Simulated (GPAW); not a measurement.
# Core-hole calculation of the Al K edge in AlAs (F-43m)

Aim: the dependence of the Al K near-edge features of AlAs (F-43m) on volume.

Program: GPAW 26.7.0. Level of theory: X-ray absorption from dipole matrix elements to empty bands, plane-wave PAW PBE. Results are calculated unless marked as measured.

### 1. The structure

It takes space group F-43m (No. 216, cubic). The conventional cell has a = 5.661 Å, b = 5.661 Å, c = 5.661 Å, α = 90.00°, β = 90.00°, γ = 90.00°. Nearest to As lie 4 Al at 2.45 Å. Al has 4 As at 2.45 Å nearest. Farther neighbours are not listed.

Coordinates:

```xyz
2
Lattice="0.0000 2.8304 2.8304 2.8304 0.0000 2.8304 2.8304 2.8304 0.0000" Properties=species:S:1:pos:R:3 pbc="T T T"
As    4.2456    4.2456    4.2456
Al    0.0000    0.0000    0.0000
```

### 2. Ground state of the crystal

A plain self-consistent run shows whether there is a gap, which decides the set-up of the core-hole run.

The input, scf.py:

```python
import numpy as np
from ase import Atoms
from ase.parallel import parprint, paropen
from gpaw import GPAW, PW, FermiDirac, Mixer, MixerDif, setup_paths
from gpaw.test import gen
setup_paths.insert(0, '.')
gen('Al', name='nch1s', xcname='PBE', corehole=(1, 0, 0), write_xml=True)
from gpaw.mpi import world
world.barrier()

atoms = Atoms('AsAl',
    cell=[[0, 2.8304, 2.8304],
     [2.8304, 0, 2.8304],
     [2.8304, 2.8304, 0]],
    scaled_positions=[[0.75, 0.75, 0.75],
     [0, 0, 0]],
    pbc=True)
atoms.calc = calc = GPAW(legacy_gpaw=True, mode=PW(430, force_complex_dtype=True), xc='PBE', setups={1: 'nch1s'},
    kpts={'size': (8, 8, 8), 'gamma': True}, occupations=FermiDirac(0.05),
    charge=0, mixer=Mixer(0.1, 5, 50), maxiter=150,
    convergence={'density': 0.0001, 'eigenstates': 1e-6}, txt='scf.txt')
energy = atoms.get_potential_energy() + calc.get_reference_energy()
ef = calc.get_fermi_level()
out = dict(energy=energy, fermi=ef, forces=atoms.get_forces().tolist())
parprint(f'all-electron energy {energy:.4f} eV, Fermi level {ef:.4f} eV')
ev = np.array([[calc.get_eigenvalues(k, s) for k in range(len(calc.get_ibz_k_points()))] for s in range(calc.get_number_of_spins())])
out['homo'], out['lumo'], out['counts'] = ev[ev < ef].max(), ev[ev > ef].min(), sorted(set((ev < ef).sum((0, 2)).tolist()))
out['filled'] = (ev[:, 0] < ef).sum(1).tolist()
import json
with paropen('out.json', 'w') as f:
    json.dump(out, f)
```

Command:

```
OMP_NUM_THREADS=1 mpirun -n 4 gpaw python scf.py
```

Numbers of over 12 decimals in the logs are rounded to 6 here.

Output:

```text
Input parameters:
  convergence: {density: 0.0001,
                eigenstates: 1e-06}
  kpts: {gamma: True,
         size: (8, 8, 8)}
  maxiter: 150
  mixer: {backend: pulay,
          beta: 0.1,
          method: separate,
          nmaxold: 5,
          weight: 50}
  mode: {ecut: 430.0,
         force_complex_dtype: True,
         name: pw}
  occupations: {fixmagmom: False,
                name: fermi-dirac,
                width: 0.05}
  setups: {1: nch1s}
  xc: PBE

Initialize ...

[... PAW data sets ...]

Reference energy: -68106.397080  # eV

Spin-paired calculation

[... convergence settings ...]
Symmetries present (total): 24
  [... symmetry matrices ...]

512 k-points: 8 x 8 x 8 Monkhorst-Pack grid + [1/16,1/16,1/16]
29 k-points in the irreducible part of the Brillouin zone
       k-points in crystal coordinates                weights
   0:     0.00000000    0.00000000    0.00000000          1/512
   1:     0.12500000    0.12500000    0.00000000          6/512
   2:     0.12500000    0.12500000    0.12500000          8/512
   3:     0.25000000    0.12500000    0.12500000         12/512
   4:     0.25000000    0.25000000    0.00000000          6/512
   5:     0.25000000    0.25000000    0.12500000         24/512
   6:     0.25000000    0.25000000    0.25000000          8/512
   7:     0.37500000    0.25000000   -0.37500000         24/512
   8:     0.37500000    0.25000000    0.12500000         24/512
   9:     0.37500000    0.25000000    0.25000000         24/512
          ...
  28:     0.50000000    0.50000000    0.50000000          4/512

Wave functions: Plane wave expansion
  Cutoff energy: 430.000 eV
  Number of coefficients (min, max): 902, 941
  Pulay-stress correction: 0.000000 eV/Ang^3 (de/decut=0.000000)
  Using FFTW library
  Wavefunction extrapolation:
    Improved wavefunction reuse through dual PAW basis

Occupation numbers: Fermi-Dirac:
  width: 0.0500  # eV

Eigensolver
   Davidson(niter=2)

Densities:
  Coarse grid: 20*20*20 grid
  Fine grid: 40*40*40 grid
  Total Charge: 0.000000

Density mixing:
  Method: separate
  Backend: pulay
  Linear mixing parameter: 0.1
  old densities: 5
  Width of damping distribution: 1.1
  Damping of long wavelength oscillations: 50

[... Hamiltonian set-up ...]
Number of atoms: 2
Number of atomic orbitals: 8
Number of bands in calculation: 8
Number of valence electrons: 8
Bands to converge: occupied

... initialized

Initializing position-dependent things.

Density initialized from atomic densities
Creating initial wave functions:
  8 bands from LCAO basis set

                    As

       Al

Atomic positions and initial magnetic moments

Positions:
   0 As     4.245600    4.245600    4.245600    ( 0.0000,  0.0000,  0.0000)
   1 Al     0.000000    0.000000    0.000000    ( 0.0000,  0.0000,  0.0000)

Unit cell:
           periodic     x           y           z      points  spacing
  1. axis:    yes    0.000000    2.830400    2.830400    20     0.1634
  2. axis:    yes    2.830400    0.000000    2.830400    20     0.1634
  3. axis:    yes    2.830400    2.830400    0.000000    20     0.1634

  Lengths:   4.002790   4.002790   4.002790
  Angles:   60.000000  60.000000  60.000000

Effective grid spacing dv^(1/3) = 0.1783

iter:   1    -9.472795
iter:   2    -9.427883   -2.23  -0.81
iter:   3    -9.349429   -1.90  -0.87
iter:   4    -9.348649   -3.30  -1.29
iter:   5    -9.351566c  -3.11  -1.44
iter:   6    -9.350568c  -4.02  -1.96
iter:   7    -9.350333c  -4.85  -2.33
iter:   8    -9.350290c  -5.47  -2.80
iter:   9    -9.350292c  -6.56c -3.38
iter:  10    -9.350292c  -7.23c -3.54
iter:  11    -9.350292c  -7.76c -3.96
iter:  12    -9.350292c  -8.44c -4.60c

Converged after 12 iterations.

Dipole moment: (3.268169, 3.268169, 3.268169) |e|*Ang

Energy contributions relative to reference atoms: (reference = -68106.397080)

Kinetic:        +19.508980
Potential:      -17.290923
External:        +0.000000
XC:             -11.553451
Entropy (-ST):   -0.000000
Local:           -0.014898
SIC:             +0.000000
--------------------------
Free energy:     -9.350292
Extrapolated:    -9.350292

Showing only first 2 kpts
 Kpt  Band  Eigenvalues  Occupancy
  0     2      4.30922    2.00000
  0     3      4.30922    2.00000
  0     4      6.37323    0.00000
  0     5      8.60247    0.00000

  1     2      3.80970    2.00000
  1     3      3.80970    2.00000
  1     4      7.78388    0.00000
  1     5      7.96091    0.00000

Fermi level: 5.03318

Gap: 1.432 eV
Transition (v -> c):
  (s=0, k=0, n=3, [0.00, 0.00, 0.00]) -> (s=0, k=24, n=4, [0.50, 0.50, 0.00])
Direct/indirect transitions are different
Direct gap: 2.064 eV
Transition at: (s=0, k=0, n=3, [0.00, 0.00, 0.00])

Forces in eV/Ang:
  0 As    0.00000    0.00000    0.00000
  1 Al    0.00000    0.00000    0.00000
Scalar-relativistic atomic PBE calculation for Al (Aluminium, Z=13)
Core hole in 1s state (1s occupation: 2.0)
450 radial gridpoints.
|------------------------------------------------|
|------------------------------------------------|
[... the atom generator's iteration count ...]

Energy contributions:
-------------------------
Kinetic:     +243.092050
XC:           -18.430760
Potential:   -467.332630
-------------------------
Total:       -242.671339

state      eigenvalue         ekin         rmax
-----------------------------------------------
1s^2.0 :   -55.527259    79.629143        0.078
2s^2.0 :    -3.974690    10.786763        0.497
2p^6.0 :    -2.559317     9.907530        0.429
3s^2.0 :    -0.284901     1.088737        2.087
3p^1.0 :    -0.099662     0.637585        2.639
-----------------------------------------------
(units: Bohr and Hartree)

Generating PAW setup
Kinetic energy of the core from tauc = 240.725374
Cutoffs:
rc(s)=2.050
rc(p)=2.050
rc(d)=2.050
rc(vbar)=1.845
rc(comp)=2.050
rc(nct)=2.050

Kinetic energy of the core states: 240.276991
Charge: 0.0
Core electrons: 10.0
Valence electrons: 3.0
Pseudo-core charge: 0.382292
Shape function alpha=2.380
Pseudo-electron charge 3.476789
state    eigenvalue         norm
--------------------------------
3s(2) :    -0.284901     1.047805
*s    :     0.715099
3p(1) :    -0.099662     0.998886
*p    :     0.900338
*d    :     0.000000
--------------------------------

Diagonalizing with gridspacing h=0.050

state   all-electron     PAW
-------------------------------
3s:      -0.284901    -0.284982
3p:      -0.099662    -0.099717
*d:                    0.026616
*f:                    0.063447
-------------------------------
all-electron energy -68115.7474 eV, Fermi level 5.0332 eV
```

The job ended after 4 s (4 MPI ranks of Arm Neoverse V2, shared host; peak memory 0.15 GiB; 15 s of CPU time).

The mesh shows a gap of 1.43 eV, so the hole is first treated in a charged cell, without the excited electron.

### 3. Supercell without a hole, the energy reference

The photon energy needs a difference of total energies, so the cell and mesh of the coming hole run are first run without a hole.

scf.py, as its differences from that of step 2:

```diff
@@ -10,11 +10,17 @@
 
-atoms = Atoms('AsAl',
-    cell=[[0, 2.8304, 2.8304],
-     [2.8304, 0, 2.8304],
-     [2.8304, 2.8304, 0]],
+atoms = Atoms('As4Al4',
+    cell=[[0, 0, 5.6608],
+     [5.6608, 0, 0],
+     [0, 5.6608, 0]],
     scaled_positions=[[0.75, 0.75, 0.75],
-     [0, 0, 0]],
+     [0.75, 0.25, 0.25],
+     [0.25, 0.25, 0.75],
+     [0.25, 0.75, 0.25],
+     [0, 0, 0],
+     [0, 0.5, 0.5],
+     [0.5, 0.5, 0],
+     [0.5, 0, 0.5]],
     pbc=True)
-atoms.calc = calc = GPAW(legacy_gpaw=True, mode=PW(430, force_complex_dtype=True), xc='PBE', setups={1: 'nch1s'},
-    kpts={'size': (8, 8, 8), 'gamma': True}, occupations=FermiDirac(0.05),
+atoms.calc = calc = GPAW(legacy_gpaw=True, mode=PW(430, force_complex_dtype=True), xc='PBE', setups={4: 'nch1s'},
+    kpts={'size': (3, 3, 3), 'gamma': True}, occupations=FermiDirac(0.02),
     charge=0, mixer=Mixer(0.1, 5, 50), maxiter=150,
```

Output:

```text
Input parameters:
  convergence: {density: 0.0001,
                eigenstates: 1e-06}
  kpts: {gamma: True,
         size: (3, 3, 3)}
  maxiter: 150
  mixer: {backend: pulay,
          beta: 0.1,
          method: separate,
          nmaxold: 5,
          weight: 50}
  mode: {ecut: 430.0,
         force_complex_dtype: True,
         name: pw}
  occupations: {fixmagmom: False,
                name: fermi-dirac,
[...]
3s(2) :    -0.284901     1.047805
*s    :     0.715099
3p(1) :    -0.099662     0.998886
*p    :     0.900338
*d    :     0.000000
--------------------------------

Diagonalizing with gridspacing h=0.050

state   all-electron     PAW
-------------------------------
3s:      -0.284901    -0.284982
3p:      -0.099662    -0.099717
*d:                    0.026616
*f:                    0.063447
-------------------------------
all-electron energy -272462.9398 eV, Fermi level 4.7691 eV
[key lines of the parts left out:]
Converged after 13 iterations.
Dipole moment: (-0.000000, -0.000000, -0.000000) |e|*Ang
Free energy:    -37.352077
Fermi level: 4.76909
```

It took 5.7 s on 4 MPI ranks; peak memory 0.2 GiB.

Reference energy: -272462.940 eV with the cores included.

(Continued in part 2 of 3.)

[Banner, clock and machine lines of the logs are left out without a mark of their own.]

[Logs are printed without paths, hosts, clocks, repeated set-up lines and the standing remarks that a program may print on its own settings, such as how far it seeks lower states.]

[Hosts, paths, dates, database ids (printed as entryN), source tags and the programs' standing remarks are cut or masked in the printed files.]

[Lists of maxima count a maximum above −3 eV only where it reaches 4 % of the highest in the window and stands out from its surroundings by 2 % of it (1.5 % where it reaches 55 %); shoulders and weaker maxima are passed over, and of the rest the first, up to two pre-edge ones and the few strongest are named.]
